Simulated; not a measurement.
## BaS (Fm-3m): refractive index against wavelength

The refractive index of BaS (Fm-3m) below the direct gap (2.31 eV on the mesh) is read from one computed spectrum, n = √(Re ε).

The structure is cubic, space group Fm-3m (No. 225). The conventional cell has a = 6.388 Å, b = 6.388 Å, c = 6.388 Å, α = 90.00°, β = 90.00°, γ = 90.00°. Ba on site a has 6 S at 3.19 Å as nearest neighbours. S on site b has 6 Ba at 3.19 Å as nearest neighbours.

Method: PBE, independent particles, k-mesh 10×10×10 with interpolation inside its cells, Gaussian parameter 0.15 eV.

Launch of the response step: `dft run input.yaml --threads 4 --pin off --max-ram 8192MiB --backend cpu --events-out ev --progress --plain --runs-dir out`. The run took 6 s, on 4 threads of Arm Neoverse V2 (shared host).

```tsv
wavelength (nm)	photon energy E (eV)	n
3000	0.413	2.2915
2000	0.620	2.2992
1550	0.800	2.3086
1310	0.946	2.3184
1064	1.165	2.3372
850	1.459	?
```

In the single-oscillator model n² − 1 = E₀E_d/(E₀² − E²), so 1/(n² − 1) = E₀/E_d − E²/(E₀E_d) is linear in E².

Working, on the rows shown:

| x = E² (eV²) | y = 1/(n² − 1) |
| --- | --- |
| 0.170801 | 0.23524 |
| 0.384302 | 0.2333 |
| 0.639837 | 0.230966 |
| 0.895757 | 0.228573 |
| 1.35784 | 0.224089 |

Means: x̄ = 0.68971, ȳ = 0.23043. Σ(x − x̄)(y − ȳ) = -0.008019, Σ(x − x̄)² = 0.8539. Slope = -0.008019 / 0.8539 = -0.009391; intercept = ȳ − slope · x̄ = 0.23691. Turned back into n, the line misses the rows shown by at most 0.0003.

Task: Predict the last column of the withheld row from the fit.

Result: At x = 2.1276 the line gives y = 0.21693, that is 2.3685. The run gave 2.3719, so the extrapolation is off by 0.0034, 4 % of the range in the table.

Refitted with all rows, the slope is -0.009743 and the intercept 0.23711. These give E₀ = √(intercept/−slope) = 4.93 eV and E_d = E₀/intercept = 20.8 eV; E₀ is 2.1 times the direct gap. The electronic limit at long wavelengths, without lattice vibrations, is n = √(1 + 1/intercept) = 2.284. Excitons are left out and so are local fields; PBE gaps are as a rule too small. Spin-orbit coupling is left out.

[Logs are printed without paths, hosts, clocks, repeated set-up lines and the standing remarks that a program may print on its own settings, such as how far it seeks lower states.]
